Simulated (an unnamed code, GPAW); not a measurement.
# SnS2 (model structure) sheet: optical absorption, part 2 of 2

Aim: how much light one layer of SnS2 (model structure) absorbs, and at which energies. The structure is a model built here, which may or may not match a known phase. The cell is first relaxed with the unnamed code.

GPAW 26.7.0; DFT, PBE, plane-wave PAW (GPAW data sets), scalar-relativistic, RPA, optical limit.

So far: Set-up; Relaxation.

## 3. Ground state

First the ground state: is it a metal or has it a gap?

This step: DFT, PBE, plane-wave PAW (GPAW data sets), scalar-relativistic, ground state (GPAW 26.7.0).

The cell differs from the one that the last finished run ended in (c 29.204 → 18.848 Å).

Contents of gs.py:

```python
from ase import Atoms
from ase.dft.bandgap import bandgap
from gpaw import GPAW, PW, FermiDirac

atoms = Atoms(['Sn', 'S', 'S'],
              cell=[[3.700750189009, 0.000000003324, 0.000000000000],
                    [-1.850375097384, 3.204943675080, 0.000000000000],
                    [0.000000000000, 0.000000000000, 18.847500000000]],
              scaled_positions=[[0.000000000000, 1.000000000000, 0.500000000000],
                                [0.333333333333, 0.666666666667, 0.421547747600],
                                [0.666666666667, 0.333333333333, 0.578452252400]],
              pbc=[True, True, False])
atoms.calc = GPAW(mode=PW(450), xc='PBE', kpts={'size': (7, 7, 1), 'gamma': True},
                  occupations=FermiDirac(0.05), maxiter=150, txt='gs.txt')
print('energy (eV)', atoms.get_potential_energy())
print('Fermi level (eV)', atoms.calc.get_fermi_level())
print('valence electrons', atoms.calc.get_number_of_electrons())
print('gap (eV)', bandgap(atoms.calc, output=None)[0])
print('direct gap (eV)', bandgap(atoms.calc, direct=True, output=None)[0])
atoms.calc.write('gs.gpw')
```

The run is started by

```
OMP_NUM_THREADS=1 python gs.py
```

Numbers of over 12 decimals in the logs are rounded to 6 here.

The program printed:

```text
__  _  _
 | _ |_)|_||  |
 |__||  | ||/\| - 26.7.0

Versions:
  Python: 3.12.14
  ASE:    3.29.0
  Numpy:  2.5.5
  Scipy:  1.18.1
  Libxc:  7.0.0

Input parameters:
  mode=PW(ecut=450.000000),
  kpts=MonkhorstPack(size=(7, 7, 1), gamma=True),
  maxiter=150,
  occupations=Occupations(name='fermi-dirac', width=0.05, fixmagmom=False),
  xc=XC(name='PBE')

Diagonalizing LCAO Hamiltonian
Converting LCAO to pw mode

                S
         Sn

            S

Atoms  # Å, Bohr magnetons
|   | symbol |         x |        y |         z |    initial magnetic moments |
| 0 |     Sn | -1.850375 | 3.204944 |  9.423750 | ( 0.0000,  0.0000,  0.0000) |
| 1 |      S | -0.000000 | 2.136629 |  7.945121 | ( 0.0000,  0.0000,  0.0000) |
| 2 |      S |  1.850375 | 1.068315 | 10.902379 | ( 0.0000,  0.0000,  0.0000) |

Unit cell  # Å
| periodic |         x |        y |         z |   lengths |     angles |
|      yes |  3.700750 | 0.000000 |  0.000000 |  3.700750 |  90.000000 |
|      yes | -1.850375 | 3.204944 |  0.000000 |  3.700750 |  90.000000 |
|       no |  0.000000 | 0.000000 | 18.847500 | 18.847500 | 120.000000 |

Number of symmetries: 12
Symmetry operations  # r_c * U_cc + t_c -> r_c
|    | kind |            matrix            |
|  0 |  σ   |  1, 1, 0,  0,-1, 0,  0, 0, 1 |
|  1 |  S6  |  1, 1, 0, -1, 0, 0,  0, 0,-1 |
|  2 |  E   |  1, 0, 0,  0, 1, 0,  0, 0, 1 |
|  3 |  C2  |  1, 0, 0, -1,-1, 0,  0, 0,-1 |
|  4 |  C2  |  0, 1, 0,  1, 0, 0,  0, 0,-1 |
|  5 |  C3  |  0, 1, 0, -1,-1, 0,  0, 0, 1 |
|  6 |  S6  |  0,-1, 0,  1, 1, 0,  0, 0,-1 |
|  7 |  σ   |  0,-1, 0, -1, 0, 0,  0, 0, 1 |
|  8 |  σ   | -1, 0, 0,  1, 1, 0,  0, 0, 1 |
|  9 |  i   | -1, 0, 0,  0,-1, 0,  0, 0,-1 |
| 10 |  C3  | -1,-1, 0,  1, 0, 0,  0, 0, 1 |
| 11 |  C2  | -1,-1, 0,  0, 1, 0,  0, 0,-1 |

BZ-sampling:
  Number of BZ points: 49
  Number of IBZ points: 8

  Monkhorst-Pack size: [7, 7, 1]
  Monkhorst-Pack shift: [0, 0, 0]

K-points  # in reciprocal-cell coordinates
|   |                                coordinates |     weight |
| 0 | (  0.00000000,   0.00000000,   0.00000000) | 0.02040816 |
| 1 | (  0.14285714,   0.00000000,   0.00000000) | 0.12244898 |
| 2 | (  0.28571429,  -0.14285714,   0.00000000) | 0.12244898 |
| 3 | (  0.28571429,   0.00000000,   0.00000000) | 0.12244898 |
| 4 | (  0.42857143,  -0.14285714,   0.00000000) | 0.24489796 |
| 5 | (  0.42857143,   0.00000000,   0.00000000) | 0.12244898 |
| 6 | (  0.42857143,   0.28571429,   0.00000000) | 0.12244898 |
| 7 | (  0.42857143,   0.42857143,   0.00000000) | 0.12244898 |

Plane wave coefficients: 4893
Cutoff: 450.000000 eV

Spin-components: 1 (collinear spins)
Bands:           17
Projectors:      16
Spin-degeneracy: 2
Datatype:        complex128

Parallelization:
  kpt:    1
  domain: 1
  band:   1

Density:
  Valence electrons: 26.0
  Components: 1
  Grid points: [20 20 96]
  Charge: 0.0  # |e|

Potential:
  Grid points: [20 20 96]

species:
  Sn:
    name:    Tin
    id:
    Z:       50.0
    valence: 14
    core:    36
    charge:  0.0  # [|e|]
    compensation charges:
      type: gauss
      rc: 0.38  # [Å]
      lmax: 2
    cutoffs:
      filter: 2.23  # [Å]
      core: 2.35  # [Å]
    projectors
    | kind |    occ | energy [eV] | rcut [Å] |
    |   5s |  2.000 |     -10.538 |    1.201 |
    |   5p |  2.000 |      -3.696 |    1.270 |
    |   4d | 10.000 |     -25.845 |    1.185 |
    |    s |        |      16.674 |    1.201 |
    |    p |        |      23.515 |    1.270 |
    |    d |        |       1.367 |    1.185 |

    Using partial waves for Sn as LCAO basis

  S:
    name:    Sulfur
    id:
    Z:       16.0
    valence: 6
    core:    10
    charge:  0.0  # [|e|]
    compensation charges:
      type: gauss
      rc: 0.24  # [Å]
      lmax: 2
    cutoffs:
      filter: 1.77  # [Å]
      core: 1.66  # [Å]
    projectors
    | kind |    occ | energy [eV] | rcut [Å] |
    |   3s |  2.000 |     -17.254 |    0.974 |
    |   3p |  4.000 |      -7.008 |    0.979 |
    |    s |        |       9.957 |    0.974 |
    |    p |        |      20.203 |    0.979 |
    |    d |        |       0.000 |    0.900 |

    Using partial waves for S as LCAO basis

Reference energy: -189725.933102  # eV

eigensolver:
  PPCG
  Converge bands: occupied
  niter=2

density mixing:
  MSR1-Mixer
  Pratt-step length: 0.05
  Maximum mixing coefficient: 0.75
  Old densities: 10
  SVD Regularization: 0.005
  Good broyden scale: 1.0
  Trust region scale: 1.0
  Backstep threshold: 4.0
  History deletion threshold: 6.0
  Fourier metric: weight=20.0, sigma=0.015

occupation numbers:
  Fermi-Dirac:
    width: 0.0500  # eV

poisson solver:
  ecut: 3600.000000  # eV

xc functional:
  name: PBE with 2 nearest neighbor stencil

convergence criteria:
- Maximum [total energy] change in last 3 cyles: 0.0005 eV / valence electron
- Maximum integral of absolute [dens]ity change: 0.0001 electrons / valence electron
- Maximum integral of absolute [eigenst]ate change: 4e-08 eV^2 / valence electron
maximum number of iterations: 150

SCF iterations
|iter     |      energy | eigst |  dens |
|iter:   1||  -13.816921 | +0.17 |       |
|iter:   2||  -13.728237 | -1.44 | -1.13 |
|iter:   3||  -13.392405 | -1.52 | -1.18 |
|iter:   4||  -13.363677 | -2.12 | -1.59 |
|iter:   5||  -13.363669 | -3.49 | -1.94 |
|iter:   6||  -13.363356c| -3.70 | -2.39 |
|iter:   7||  -13.363370c| -5.02 | -3.28 |
|iter:   8||  -13.363374c| -5.87 | -3.85 |
|iter:   9||  -13.363374c| -6.62 | -4.43c|
|iter:  10||  -13.363374c| -7.54c| -5.06c|

Converged in 10 steps
Energy contributions relative to reference atoms: (reference = -189725.933102)

Energy contributions:
  Kinetic:          18.066646
  Coulomb:         -17.099858
  Zero:              0.060633
  External:          0.000000
  Xc:              -14.390796
  Entropy:          -0.000000
  Spinorbit:         0.000000
  ----------------------------
  Free energy:     -13.363374
  Extrapolated:    -13.363374

dipole moment: (-6.146407, -10.645889, 0.000014)  # |e|*Ang

Fermi level: -2.550
Eigenvalues  # (at kpt = [0.000, 0.000, 0.000])
| band index |      eig [eV] | occ [0-2] |
|          0 |       -24.127 |     2.000 |
|        ... |               |           |
|          5 |       -16.641 |     2.000 |
|          6 |       -14.949 |     2.000 |
|          7 |        -8.190 |     2.000 |
|          8 |        -4.138 |     2.000 |
|          9 |        -3.867 |     2.000 |
|         10 |        -3.867 |     2.000 |
|         11 |        -3.494 |     2.000 |
|         12 |        -3.494 |     2.000 |
|         13 |        -1.072 |     0.000 |
|         14 |         0.395 |     0.000 |
|         15 |         2.001 |     0.000 |
|         16 |         2.001 |     0.000 |

Gap: 1.673 eV
Transition (v -> c):
  (s=0, k=1, n=12, [0.14, 0.00, 0.00]) -> (s=0, k=5, n=13, [0.43, 0.00, 0.00])
Direct/indirect transitions are different
Direct gap: 1.890 eV
Transition at: (s=0, k=5, n=12, [0.43, 0.00, 0.00])
vacuum-level: 3.434  # V

--- standard output ---
energy (eV) -13.363374
Fermi level (eV) -2.550340
valence electrons 26.0
gap (eV) 1.673189
direct gap (eV) 1.889691
```

This step gave:

```
energy                 : -13.36 eV
Fermi energy           : -2.550 eV
gap on the k-mesh      : 1.673 eV
direct gap on the mesh : 1.890 eV
electrons              : 26
```

There is a gap, 1.67 eV on this mesh (points off the mesh can give less), so no carriers' term is needed.

## 4. Bands for the response

The response needs many more empty bands than the density does.

This step: DFT, PBE, plane-wave PAW (GPAW data sets), scalar-relativistic, bands at fixed density (GPAW 26.7.0).

Contents of nscf.py:

```python
from ase.dft.bandgap import bandgap
from gpaw import GPAW, FermiDirac

calc = GPAW('gs.gpw').fixed_density(kpts={'size': (17, 17, 1), 'gamma': True}, nbands=57, convergence={'bands': 51},
                                    occupations=FermiDirac(0.001), txt='nscf.txt')
print('gap (eV)', bandgap(calc, output=None)[0])
print('direct gap (eV)', bandgap(calc, direct=True, output=None)[0])
print('top band over the Fermi level (eV)', min(calc.get_eigenvalues(kpt=k)[50] for k in range(len(calc.get_ibz_k_points()))) - calc.get_fermi_level())
calc.write('full.gpw', mode='all')
```

The run is started by

```
OMP_NUM_THREADS=1 python nscf.py
```

The program printed:

```text
Diagonalizing LCAO Hamiltonian
Converting LCAO to pw mode
convergence criteria:
- Maximum integral of absolute [eigenst]ate change: 4e-08 eV^2 / valence electron
maximum number of iterations: 150

SCF iterations
|iter     |      energy | eigst |  dens |
|iter:   1||             | +3.54 |       |
|iter:   2||             | +2.15 |       |
|iter:   3||             | +1.25 |       |
|iter:   4||             | +0.16 |       |
|iter:   5||             | -0.83 |       |
|iter:   6||             | -1.68 |       |
|iter:   7||             | -2.44 |       |
|iter:   8||             | -3.17 |       |
|iter:   9||             | -3.86 |       |
|iter:  10||             | -4.54 |       |
|iter:  11||             | -5.18 |       |
|iter:  12||             | -5.81 |       |
|iter:  13||             | -6.37 |       |
|iter:  14||             | -6.88 |       |
|iter:  15||             | -7.27 |       |
|iter:  16||             | -7.63c|       |
SCF steps: 16
  __  _  _
 | _ |_)|_||  |
 |__||  | ||/\| - 26.7.0

Versions:
  Python: 3.12.14
  ASE:    3.29.0
  Numpy:  2.5.5
  Scipy:  1.18.1
  Libxc:  7.0.0

Input parameters:
  mode=PW(ecut=450.000000),
  convergence={'bands': 51},
  gpts=array([20, 20, 96]),
  kpts=MonkhorstPack(size=(17, 17, 1), gamma=True),
  maxiter=150,
  nbands=57,
  occupations=Occupations(name='fermi-dirac', width=0.001, fixmagmom=False),
  parallel={},
  xc=XC(name='PBE')

--- standard output ---
gap (eV) 1.600092
direct gap (eV) 1.826320
top band over the Fermi level (eV) 18.789629
```

Numbers from this step:

* gap on the k-mesh: 1.600 eV
* direct gap on the mesh: 1.826 eV

## 5. Dielectric function, RPA

Local fields let the induced charge screen the field inside the cell, which as a rule lowers ε, most along directions where the density is uneven.

This step: DFT, PBE, plane-wave PAW (GPAW data sets), scalar-relativistic, RPA, optical limit (GPAW 26.7.0).

Contents of df.py:

```python
from gpaw.response.df import DielectricFunction

df = DielectricFunction('full.gpw', frequencies={'type': 'nonlinear', 'domega0': 0.03, 'omega2': 8},
                        ecut=50,
                        eta=0.1,
                        nbands=51,
                        truncation='2D',
                        txt='df.txt')
for direction in ['x', 'z']:
    df.get_polarizability(xc='RPA', direction=direction, filename=f'df_{direction}.csv')
```

The run is started by

```
OMP_NUM_THREADS=1 python df.py
```

The program printed:

```text
Using integrator: PointIntegrator
NonLinearFrequencyDescriptor(from 0.000 to 42.305 eV, 443 points)
Nonperiodic BCs:  [False False  True]
Using integrator: PointIntegrator
NonLinearFrequencyDescriptor(from 0.000 to 42.305 eV, 443 points)
Nonperiodic BCs:  [False False  True]

Calculating chi0 body with:
    Ground state adapter containing:
    Number of spins: 1
    Number of kpoints: 289
    Number of irreducible kpoints: 33
    Number of completely occupied states: 13
    Number of partially occupied states: 13

    Linear response parametrization:
    q_c: [0.0, 0.0, 0.0]
    Number of frequency points: 443
    Planewave cutoff: 50.0
    Number of bands: 51
    Number of planewaves: 177
    Broadening (eta): 0.1

Integrating chi0 body.

Symmetries of q_c:
    Direct symmetries (Uq -> q): 12
    Indirect symmetries (TUq -> q): 0
In total 12 allowed symmetries.

33 groups of equivalent kpoints. 88.581315% reduction.

Integral kind: spectral function

Calculating chi0 optical extensions with:
    Ground state adapter containing:
    Number of spins: 1
    Number of kpoints: 289
    Number of irreducible kpoints: 33
    Number of completely occupied states: 13
    Number of partially occupied states: 13

    Linear response parametrization:
    Number of frequency points: 443
    Planewave cutoff: 50.0
    Number of bands: 51
    Number of planewaves: 177
    Broadening (eta): 0.1
Integrating chi0 head and wings.

Symmetries of q_c:
    Direct symmetries (Uq -> q): 12
    Indirect symmetries (TUq -> q): 0
In total 12 allowed symmetries.

33 groups of equivalent kpoints. 88.581315% reduction.

Integral kind: spectral function wings
```

Read-outs, printed or worked out from the files:

| Item | Value |
| --- | --- |
| static polarisability along x | 3.145 Å |
| strongest absorbance peak | 5.275 eV |
| peak absorbance | 18.96 % |

The absorbance of the free sheet, E ∥ x has structure finer than the step of the table below, so its rows give means over 0.5 eV, whole bins alone (the curve runs from 0 to 15.0 eV). Peaks (eV: height): 4.07: 15.3, 5.27: 19.0, 7.10: 14.7, 8.96: 8.96.

Values under the direct gap are tails of Lorentzian lines. Absorbance of the free sheet, E ∥ x against photon energy; means over each step:

| photon energy (eV) | absorbance of the free sheet, E ∥ x (%) |
| --- | --- |
| 0.5 | 0.00572 |
| 1.0 | 0.0249 |
| 1.5 | 0.0811 |
| 2.0 | 0.456 |
| 2.5 | 1.46 |
| 3.0 | 3.71 |
| 3.5 | 5.18 |
| 4.0 | 12.6 |
| 4.5 | 10.9 |
| 5.0 | 15.5 |
| 5.5 | 14.4 |
| 6.0 | 12.2 |
| 6.5 | 12.4 |
| 7.0 | 13.8 |
| 7.5 | 9.07 |
| 8.0 | 6.36 |
| 8.5 | 6.03 |
| 9.0 | 8.45 |
| 9.5 | 8.16 |
| 10.0 | 7.51 |
| 10.5 | 5.81 |
| 11.0 | 4.94 |
| 11.5 | 4.57 |
| 12.0 | 4.34 |
| 12.5 | 4.01 |
| 13.0 | 3.90 |
| 13.5 | 3.47 |
| 14.0 | 3.53 |
| 14.5 | 3.65 |

The Im polarisability per area has structure finer than the step of the table below, so its rows give means over 0.5 eV, whole bins alone (the curve runs from 0 to 15.0 eV). Peaks (eV: height): E ∥ x 4.07: 7.03, 5.27: 7.07, 6.76: 3.93; E ∥ z 9.82: 0.183.

Values under the direct gap are tails of Lorentzian lines. Table of Im polarisability per area by photon energy; means over each step:

| photon energy (eV) | E ∥ x (Å) | E ∥ z (Å) |
| --- | --- | --- |
| 0.5 | 0.0165 | 1.6e-4 |
| 1.0 | 0.0381 | 3.4e-4 |
| 1.5 | 0.0828 | 5.3e-4 |
| 2.0 | 0.350 | 7.8e-4 |
| 2.5 | 0.919 | 0.00122 |
| 3.0 | 2.01 | 0.00373 |
| 3.5 | 2.46 | 0.0108 |
| 4.0 | 5.69 | 0.00921 |
| 4.5 | 4.30 | 0.00846 |
| 5.0 | 5.82 | 0.00751 |
| 5.5 | 4.90 | 0.0237 |
| 6.0 | 3.68 | 0.0316 |
| 6.5 | 3.43 | 0.0278 |
| 7.0 | 3.63 | 0.0331 |
| 7.5 | 2.11 | 0.0524 |
| 8.0 | 1.34 | 0.0831 |
| 8.5 | 1.19 | 0.107 |
| 9.0 | 1.61 | 0.131 |
| 9.5 | 1.47 | 0.167 |
| 10.0 | 1.28 | 0.140 |
| 10.5 | 0.930 | 0.110 |
| 11.0 | 0.744 | 0.116 |
| 11.5 | 0.655 | 0.141 |
| 12.0 | 0.595 | 0.126 |
| 12.5 | 0.526 | 0.146 |
| 13.0 | 0.491 | 0.194 |
| 13.5 | 0.419 | 0.204 |
| 14.0 | 0.410 | 0.287 |
| 14.5 | 0.411 | 0.343 |

Table of Re polarisability per area by photon energy:

| photon energy (eV) | E ∥ x (Å) | E ∥ z (Å) |
| --- | --- | --- |
| 0.0 | 3.14 | 0.364 |
| 0.5 | 3.18 | 0.364 |
| 1.0 | 3.31 | 0.365 |
| 1.5 | 3.58 | 0.367 |
| 2.0 | 4.11 | 0.371 |
| 2.5 | 4.52 | 0.375 |
| 3.0 | 5.10 | 0.383 |
| 3.5 | 4.79 | 0.386 |
| 4.0 | 4.61 | 0.388 |
| 4.5 | 2.15 | 0.394 |
| 5.0 | 2.72 | 0.409 |
| 5.5 | -1.20 | 0.425 |
| 6.0 | -0.867 | 0.423 |
| 6.5 | -0.262 | 0.430 |
| 7.0 | -1.29 | 0.451 |
| 7.5 | -2.01 | 0.471 |
| 8.0 | -1.51 | 0.494 |
| 8.5 | -0.837 | 0.493 |
| 9.0 | -0.816 | 0.478 |
| 9.5 | -1.11 | 0.471 |
| 10.0 | -1.08 | 0.401 |
| 10.5 | -1.28 | 0.453 |
| 11.0 | -1.00 | 0.486 |
| 11.5 | -0.895 | 0.500 |
| 12.0 | -0.831 | 0.520 |
| 12.5 | -0.758 | 0.574 |
| 13.0 | -0.726 | 0.585 |
| 13.5 | -0.677 | 0.629 |
| 14.0 | -0.551 | 0.672 |
| 14.5 | -0.601 | 0.668 |

## 6. Outcome

* static polarisability along x: 3.14 Å
* strongest absorbance peak: 5.27 eV
* peak absorbance: 19.0 %

In words: At this level (PBE, RPA) the SnS2 sheet has a static in-plane polarisability of 3.14 Å and absorbs 0.8 % of green light at normal incidence. In the base run the highest peak of the absorbance is 19.0 % of normally incident light, at 5.27 eV (E ∥ x, up to 15 eV). On the mesh the gap is 1.60 eV and the least direct gap 1.83 eV, so on this mesh the band edges lie at different points. Excitons and phonon-assisted transitions are missing; PBE gaps are as a rule too small, which pulls the onset down and the polarisability up. Spin-orbit coupling is left out although heavy atoms are present. The sum runs over mesh points, so small or evenly spaced maxima can still be ripples of the mesh. GPAW gives the polarisability directly, with the Coulomb interaction cut off across the sheet. The mesh misses the corner K of the hexagonal zone, so gaps read from it can be too wide where band edges lie there.

[Machine, clock and banner lines and Python warnings are left out of the logs.]

[Logs are printed without paths, hosts, clocks, repeated set-up lines and the standing remarks that a program may print on its own settings, such as how far it seeks lower states.]

[Hosts, paths, dates, database ids (printed as entryN), source tags and the programs' standing remarks are cut or masked in the printed files.]
